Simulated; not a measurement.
# Collinear magnetic orders of GdGe, part 2 of 2

Does GdGe prefer parallel or opposed moments?

Plane-wave spin-polarised DFT; first run at PBEsol with U = 6 eV on Gd f; each input names its own settings.

So far, largest site moment (μB): step 2 (order 1, typed as ferro ++) 7.14; step 3 (order 2, typed as antiferro +−) 7.10; step 4 (order 3, typed as antiferro q=(1/2,1/2,0) +−+−) 7.09.

## (5) Start 4: antiferro q=(1/2,1/2,1/2) +−+−

Level of this step: PBEsol with U = 6 eV on Gd f; plane-wave spin-polarised DFT, collinear, default PAW files, self-consistent single point.

The density is converged from the given moments; the state reached depends on that start.

The cell is doubled to 8 atoms to hold this order.

This run holds the same structure in another cell (c 4.002 → 7.083 Å, α 90.0 → 72.4°, β 90.0 → 34.4°).

The input, input.yaml:

```yaml
crystal:
  lattice:
    - [4.2934952166, -10.8717431134, 0.0]
    - [4.2934952166, 0.0, 0.0]
    - [2.1467476083, -5.4358715567, 4.00180246]
  atoms:
    - { symbol: Gd, position: [0.51587884, 0.85912116, 0.25], spin: 7.0 }
    - { symbol: Gd, position: [0.01587884, 0.85912116, 0.25], spin: -7.0 }
    - { symbol: Gd, position: [0.98412116, 0.14087884, 0.75], spin: 7.0 }
    - { symbol: Gd, position: [0.48412116, 0.14087884, 0.75], spin: -7.0 }
    - { symbol: Ge, position: [0.79455526, 0.58044474, 0.25] }
    - { symbol: Ge, position: [0.29455526, 0.58044474, 0.25] }
    - { symbol: Ge, position: [0.70544474, 0.41955526, 0.75] }
    - { symbol: Ge, position: [0.20544474, 0.41955526, 0.75] }
magnetization:
  spin_polarized: true
kpoints:
  mp_grid: { grid: [5, 10, 10] }
hamiltonian:
  xc: pbesol
  hubbard:
    sites: [{ species: Gd, l: f, u_eff: 6.0 }]
    projectors: ortho-atomic
scf:
  occupations: { method: fermi_dirac, width: 0.1 }
  lower_state_search: "off"
checkpoint:
  write: ground.run
  compress: false
  write_wavefunctions: false
  write_every: 100000
```

On the command line:

```bash
$ dft run input.yaml --threads 4 --pin off --max-ram 8192MiB --backend cpu --events-out ev --progress --plain --runs-dir out
```

Numbers of over 12 decimals in the logs are rounded to 6 here.

Output:

```text
[...]
Crystal: 8 atoms, lattice volume = 186.795 Å³
Basis set: ecut = 420 eV, 3657 PW (Γ)
Bands: 94, of which v1, the nominal top of the filled ones, is band 64 counted from 1 (63 counted from 0)
Symmetry: 4 space group operations
[...]
k-points: 141 of 500
[...]
Starting moments: Σ|m| = 28 μB on 4 of 8 sites
[...]
Per-site moments (μB) at R_I (Å): [(7.123394, 1.240508), (-7.123394, 1.240508), (7.123394, 1.240508), (-7.123394, 1.240508), (0.00488326, 1.096283), (-0.00488326, 1.096283), (0.00488326, 1.096283), (-0.00488326, 1.096283)]
Free energy (F): -53932.629482 eV
[...]
Internal energy: -53932.472936 eV  (E = F + TS)
E sigma→0 (E₀):  -53932.551209 eV
Entropy (-TS):   -0.156546 eV (-19.568 meV/atom)
Fermi energy:    13.043267 eV
[...]
Occupation matrices written to <dir>
[key lines of the parts left out:]
SCF converged after 17 iterations
Magnetization: 0.0000 μB (64.0000 up, 64.0000 down)
```

The job ended after 2.1 min (4 threads of Intel Xeon Platinum 8259CL at 2.50GHz (Skylake/Cascade Lake), shared host; peak memory 3.7 GiB).

The run ends antiferromagnetic, with moments up to 7.12 μB, 3.19 meV an atom above the first run in free energy.

## (6) Order 5, typed as antiferro q=(0,0,1/2) +−+−

A self-consistent run from these starting moments shows which magnetic state they lead to.

This order needs a doubled cell of 8 atoms.

This run holds the same structure in another cell (a 11.689 → 5.844 Å, b 4.293 → 5.844 Å, c 7.083 → 8.004 Å, α 72.4 → 90.0°, β 34.4 → 90.0°, γ 68.4 → 136.9°).

input.yaml, the sections that differ from step 5:

```yaml
crystal:
  lattice:
    - [2.1467476083, -5.4358715567, 0.0]
    - [2.1467476083, 5.4358715567, 0.0]
    - [0.0, 0.0, 8.00360492]
  atoms:
    - { symbol: Gd, position: [0.14087884, 0.85912116, 0.125], spin: 7.0 }
    - { symbol: Gd, position: [0.14087884, 0.85912116, 0.625], spin: -7.0 }
    - { symbol: Gd, position: [0.85912116, 0.14087884, 0.375], spin: 7.0 }
    - { symbol: Gd, position: [0.85912116, 0.14087884, 0.875], spin: -7.0 }
    - { symbol: Ge, position: [0.41955526, 0.58044474, 0.125] }
    - { symbol: Ge, position: [0.41955526, 0.58044474, 0.625] }
    - { symbol: Ge, position: [0.58044474, 0.41955526, 0.375] }
    - { symbol: Ge, position: [0.58044474, 0.41955526, 0.875] }
kpoints:
  mp_grid: { grid: [10, 10, 5] }
# magnetization, hamiltonian, scf, checkpoint: as in step 5
```

Output:

```text
[...]
Crystal: 8 atoms, lattice volume = 186.795 Å³
Basis set: ecut = 420 eV, 3679 PW (Γ)
Bands: 94, of which v1, the nominal top of the filled ones, is band 64 counted from 1 (63 counted from 0)
Symmetry: 4 space group operations
[...]
k-points: 141 of 500
[...]
Starting moments: Σ|m| = 28 μB on 4 of 8 sites
[...]
Per-site moments (μB) at R_I (Å): [(7.136799, 1.240508), (-7.136799, 1.240508), (7.136799, 1.240508), (-7.136799, 1.240508), (-0.013416, 1.096283), (0.013416, 1.096283), (-0.013416, 1.096283), (0.013416, 1.096283)]
Free energy (F): -53932.652693 eV
[...]
Internal energy: -53932.521891 eV  (E = F + TS)
E sigma→0 (E₀):  -53932.587292 eV
Entropy (-TS):   -0.130802 eV (-16.350 meV/atom)
Fermi energy:    13.060706 eV
[...]
Occupation matrices written to <dir>
[key lines of the parts left out:]
SCF converged after 17 iterations
Magnetization: 0.0000 μB (64.0000 up, 64.0000 down)
```

It took 1.9 min on 4 threads; peak memory 3.6 GiB; 7 min of CPU time.

The run ends antiferromagnetic, with moments up to 7.14 μB, 0.287 meV an atom above the first run in free energy.

## (7) The states side by side

Lowest of the starts tried; no proof of the ground state. Ranking, by row:

| typed order | final state | order kept | energy over the lowest (meV an atom) | energy (meV a magnetic atom) | largest moment (μB) | net moment (μB a cell) | atoms |
| --- | --- | --- | --- | --- | --- | --- | --- |
| ferro ++ | ferromagnetic | yes | 0 | 0 | 7.143 | 14.72 | 4 |
| antiferro q=(0,0,1/2) +-+- | antiferromagnetic | yes | 0.287 | 0.574 | 7.137 | 0 | 8 |
| antiferro q=(1/2,1/2,1/2) +-+- | antiferromagnetic | yes | 3.188 | 6.376 | 7.123 | 0 | 8 |
| antiferro +- | antiferromagnetic | yes | 7.172 | 14.34 | 7.099 | 0 | 4 |
| antiferro q=(1/2,1/2,0) +-+- | antiferromagnetic | yes | 8.189 | 16.38 | 7.094 | 0 | 8 |

## (8) What came out

| Quantity | Value |
| --- | --- |
| lowest state found | ferromagnetic (typed ferro ++) |
| largest site moment in that state | 7.14 μB |
| net moment a cell in that state | 14.7 μB |
| next state | antiferromagnetic, 0.574 meV a magnetic atom higher |

**Reading.** Of the runs that finished, the ferromagnetic state from the start «ferro ++» lies lowest, with moments up to 7.14 μB, 0.57 meV a magnetic atom below the next, an antiferromagnetic state. The two lowest states lie so close that the mesh, the functional or spin–orbit coupling could swap them. The moments on Gd change by no more than 1 % between the orders, so they keep their size. The smearing matters: by the energies extrapolated to zero width, «antiferro q=(0,0,1/2) +−+−» would come first. These are free energies at a smearing of 0.1 eV.

Caveats: Only free energies at a smearing of 0.1 eV are compared; with states at the Fermi level the differences shift at zero width. Only the starts of this study were tried, which is no proof of the ground state: further patterns and wavevectors are not in the ranking. The cell is a computed entry of a database, at its computed volume; whether it is the phase that this substance takes at low temperature was not checked, so the results belong to this structure alone. The program's own search for lower states was off in the run that this rests on. The 4f shell is half filled, so it carries no orbital moment to first order.

[Logs and program files are shortened in this print: banners, set-up blocks, solver, clock and traceback lines can be left out without a mark of their own.]

[Logs are printed without paths, hosts, clocks, repeated set-up lines and the standing remarks that a program may print on its own settings, such as how far it seeks lower states.]

[Hosts, paths, dates, database ids (printed as entryN), source tags and the programs' standing remarks are cut or masked in the printed files.]

[Where a cell is said to come from a database of computed structures, the database is the Materials Project.]
